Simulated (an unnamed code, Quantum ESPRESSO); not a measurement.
# Bands by layer and vacuum level of monolayer T-MoS2, part 3 of 6

How far below the vacuum do the levels of monolayer T-MoS2 lie, and where along the normal do they sit?

The unnamed code and Quantum ESPRESSO 7.5; DFT, PBE, plane-wave PAW, default files, scalar-relativistic (the session's first sound run).

So far, work function, upper face (eV): step 3 (relaxing the atoms) 5.09.

## 4. Bands by layer (continued)

Regions along c: top from 10.2 to 14.6 Å, middle from 8.4 to 9.6 Å.

States with weight above 0.08 nearest the zero at K of the zone, within the window kept, -7.0 to 3.4 eV (levels that the program groups as degenerate share a row):

```
E (eV)  weight, total  weight, top  weight, middle
 -5.64           2.00         0.51            0.39
 -5.43           1.00         0.33            0.07
 -3.90           2.00         0.49            0.68
 -3.77           1.00         0.39            0.04
  0.47           2.00         0.32            1.09
  0.86           1.00         0.05            0.61
  3.22           2.00         0.33            0.94
```

States with weight above 0.08 nearest the zero at Γ of the zone, within the window kept, -7.0 to 3.4 eV (levels that the program groups as degenerate share a row):

```
E (eV)  weight, total  weight, top  weight, middle
 -6.40           1.00         0.20            0.42
 -3.83           2.00         0.25            1.00
 -3.01           1.00         0.30            0.10
 -0.98           1.00         0.20            0.31
 -0.91           2.00         0.10            1.26
 -0.18           2.00         0.76            0.06
  3.20           2.00         0.61            0.61
```

States with weight above 0.08 nearest the zero at M of the zone, within the window kept, -7.0 to 3.4 eV (levels that the program groups as degenerate share a row):

```
E (eV)  weight, total  weight, top  weight, middle
 -6.96           1.00         0.26            0.19
 -5.25           1.00         0.36            0.07
 -4.88           1.00         0.22            0.40
 -4.02           1.00         0.20            0.27
 -2.84           1.00         0.29            0.19
 -2.13           1.00         0.18            0.38
 -1.57           1.00         0.36            0.06
  1.13           1.00         0.01            0.89
  1.81           1.00         0.09            0.59
```

The largest force component on a free atom is 0.106 eV/Å. The relaxation held a dispersion term that this run leaves out, so the two needn't agree; the term doesn't enter the levels. At the Fermi level the DOS is 1.95 states/eV a cell, and on the broadened curves Mo 4d holds 50 % of the total there.

## 5. With spin–orbit coupling

This step: DFT, PBE, plane-wave PAW, default files, with spin-orbit coupling (unnamed code).

Spin–orbit coupling splits and shifts levels of heavy atoms, so the bands are solved again with spinors.

The input, input.yaml:

```yaml
crystal:
  lattice:
    - [3.1709999998, 0.0, 0.0]
    - [-1.5854999999, 2.7461665552, 0.0]
    - [0.0, 0.0, 18.0574983333]
  atoms:
    - { symbol: S, position: [0.3333333333, 0.6666666667, 0.587996587] }
    - { symbol: Mo, position: [0.6666666667, 0.3333333333, 0.5] }
    - { symbol: S, position: [0.0, 0.0, 0.412003413] }
kpoints:
  mp_grid: { grid: [12, 12, 1] }
  band_path:
    path:
      - [0.3333333333333, 0.3333333333333, 0.0]
      - [0.0, 0.0, 0.0]
      - [0.5, 0.0, 0.0]
      - [0.3333333333333, 0.3333333333333, 0.0]
    npoints: 20
scf:
  occupations: { method: fermi_dirac, width: 0.02 }
  n_extra_bands: 16
hamiltonian:
  xc: pbe
  pseudopotentials: { kind: paw_fr }
output:
  forces: true
  write_potential: true
  volumetric_format: []
  fatbands: true
magnetization:
  noncollinear: true
  spin_orbit: true
```

Run with:

```console
> dft run input.yaml --threads 8 --pin off --max-ram 14336MiB --backend cpu --events-out ev --progress --plain --runs-dir out
```

Numbers of over 12 decimals in the logs are rounded to 6 here.

Log:

```text
[...]
non-collinear run that drives no moment, with spin-orbit: no starting moment large enough to seed its density (crystal.atoms[].spin), no starting occupations that ask for one, no magnetisation constraint and no magnetic field, so the semilocal B_xc is pinned to zero
Crystal: 3 atoms, lattice volume = 157.246 Å³
Basis set: ecut = 420 eV, 3049 PW (Γ), exchange–correlation on 48×48×250 points (8 copies of the dense FFT grid, shifted against one another)
Bands: 42, of which v1, the nominal top of the filled ones, is band 26 counted from 1 (25 counted from 0)
Symmetry: 12 space group operations + 12 with time reversal
[...]
k-points: 19 of 144
Projection manifold: j_resolved (fully-relativistic pseudo-atomic orbitals)
[...]
SCF iter   1: F=—  HF=-6764.745458 eV  |F-HF|=—  |Δ(HF+E_count)|=         —  Δρ=5.40e-2  dr2=7.86e0  dr2_m=0.00e0 (ungated)  ethr=3.10e-3  |M|=0.00e0 ∫|m|=0.00e0 μB  |m|>n=0.0e0 m-floor=0.0e0 τ_xc=0.0e0  β_m=1.00  ⟨swp⟩=11.3  Hψ=2712  notcnv=0  defer=62
[...]
spin=Noncollinear: LDOS preconditioning applied to the charge; magnetization (m_x, m_y, m_z) channels mix plain (no charge-response kernel on spin).
SCF iter   2: F=—  HF=-6763.367081 eV  |F-HF|=—  |Δ(HF+E_count)|=    1.38e0  Δρ=2.47e-2  dr2=1.14e0  dr2_m=0.00e0 (ungated)  ethr=3.10e-3  |M|=0.00e0 ∫|m|=0.00e0 μB  |m|>n=0.0e0 m-floor=0.0e0 τ_xc=0.0e0  β_m=0.87  ⟨swp⟩=3.5  Hψ=971  notcnv=0  defer=160
[...]
SCF iter   8: F=-6763.150576 eV  HF=-6763.150576 eV  |F-HF|=1.73e-8  |Δ(HF+E_count)|=   2.50e-7  Δρ=6.38e-6  dr2=6.17e-8  dr2_m=0.00e0 (ungated)  ethr=3.85e-10  |M|=0.00e0 ∫|m|=0.00e0 μB  |m|>n=0.0e0 m-floor=0.0e0 τ_xc=0.0e0  ⟨swp⟩=21.9  Hψ=3984  notcnv=0
SCF 1 converged in 8 iterations: F = -6763.150576 eV  dr2 = 6.17e-8
[...]
SCF converged after 8 iterations
Magnetization: |M| = 0.0000 μB,  M = (+0.0000, +0.0000, +0.0000) μB
Absolute magnetization: 0.0000 μB (∫|m|)
  site 0: m = (+0.0000, +0.0000, +0.0000) μB, |m| = 0.0000 μB  (R = 1.00 Å)
  site 1: m = (+0.0000, +0.0000, +0.0000) μB, |m| = 0.0000 μB  (R = 1.00 Å)
  site 2: m = (+0.0000, +0.0000, +0.0000) μB, |m| = 0.0000 μB  (R = 1.00 Å)
Free energy (F): -6763.150576 eV
[...]
Internal energy: -6763.148296 eV  (E = F + TS)
E sigma→0 (E₀):  -6763.149436 eV
Entropy (-TS):   -0.002280 eV (-0.760 meV/atom)
Fermi energy:    0.431288 eV
[...]
--- Forces (eV/Å), atoms counted from 1 ---
  atom   1  S     -0.00000000     0.00000000     0.11120190
  atom   2  Mo    -0.00000000    -0.00000000     0.00000000
  atom   3  S      0.00000000    -0.00000000    -0.11120190
  max |Σ_I F_I| component: 2.78e-17 eV/Å
--- Band table (eV; the first three rows and the last of 19) ---
  k-point 0: bands = [... 22 lower, -0.4629, -0.4629, -0.4230, -0.4230, 0.2074, 0.2074, 0.2966, 0.2966, ... 12 higher]
  k-point 1: bands = [... 22 lower, -0.8583, -0.8583, -0.5438, -0.5438, 0.4682, 0.4682, 0.6279, 0.6279, ... 12 higher]
  k-point 2: bands = [... 22 lower, -1.3196, -1.3196, -0.6776, -0.6776, 0.7199, 0.7199, 1.0405, 1.0405, ... 12 higher]
  k-point 18: bands = [... 22 lower, -3.3270, -3.3270, 0.8603, 0.8603, 0.9408, 0.9408, 1.3095, 1.3095, ... 12 higher]
```

Elapsed: 19 s, on 8 threads of Arm Neoverse V1, shared host; peak memory 1.1 GiB.

This step gave:

```yaml
free_energy: -6763.1506 eV
energy_at_zero_smearing: -6763.1494 eV
smearing_term_ts: 0.002280 eV
fermi_energy: 0.4313 eV
work_function_upper_face: 5.096 eV
work_function_lower_face: 5.096 eV
```

Electronic bands along the path, in eV, zero at the Fermi level; # counts the bands kept:

```
  point     #9    #10    #11    #12    #13    #14    #15    #16
      K  -3.76  -3.76   0.43   0.43   0.51   0.51   0.88   0.88
halfway  -2.11  -2.11  -0.76  -0.76   0.05   0.05   1.21   1.21
      Γ  -0.89  -0.89  -0.85  -0.85  -0.22  -0.22  -0.14  -0.14
halfway  -1.92  -1.92  -1.47  -1.47   0.55   0.55   0.82   0.82
      M  -2.13  -2.13  -1.57  -1.57   1.13   1.13   1.82   1.82
halfway  -2.96  -2.96  -0.67  -0.67   1.01   1.01   1.53   1.53
      K  -3.76  -3.76   0.43   0.43   0.51   0.51   0.88   0.88
```

The two runs compared:

```
                      quantity  this run  base run  difference
work function, upper face (eV)    5.0961    5.0909     0.00520
work function, lower face (eV)    5.0961    5.0909     0.00520
```

Of the bands kept, 6 cross the Fermi level on this path (spinor bands, one electron each).

(Continued in part 4 of 6.)

[Logs are printed without paths, hosts, clocks, repeated set-up lines and the standing remarks that a program may print on its own settings, such as how far it seeks lower states.]

[Hosts, paths, dates, database ids (printed as entryN), source tags and the programs' standing remarks are cut or masked in the printed files.]

[Maps of the electrostatic potential energy from the unnamed code leave out the sawtooth potential of an applied field or a dipole correction, so their vacuum need not be flat; work functions include it.]
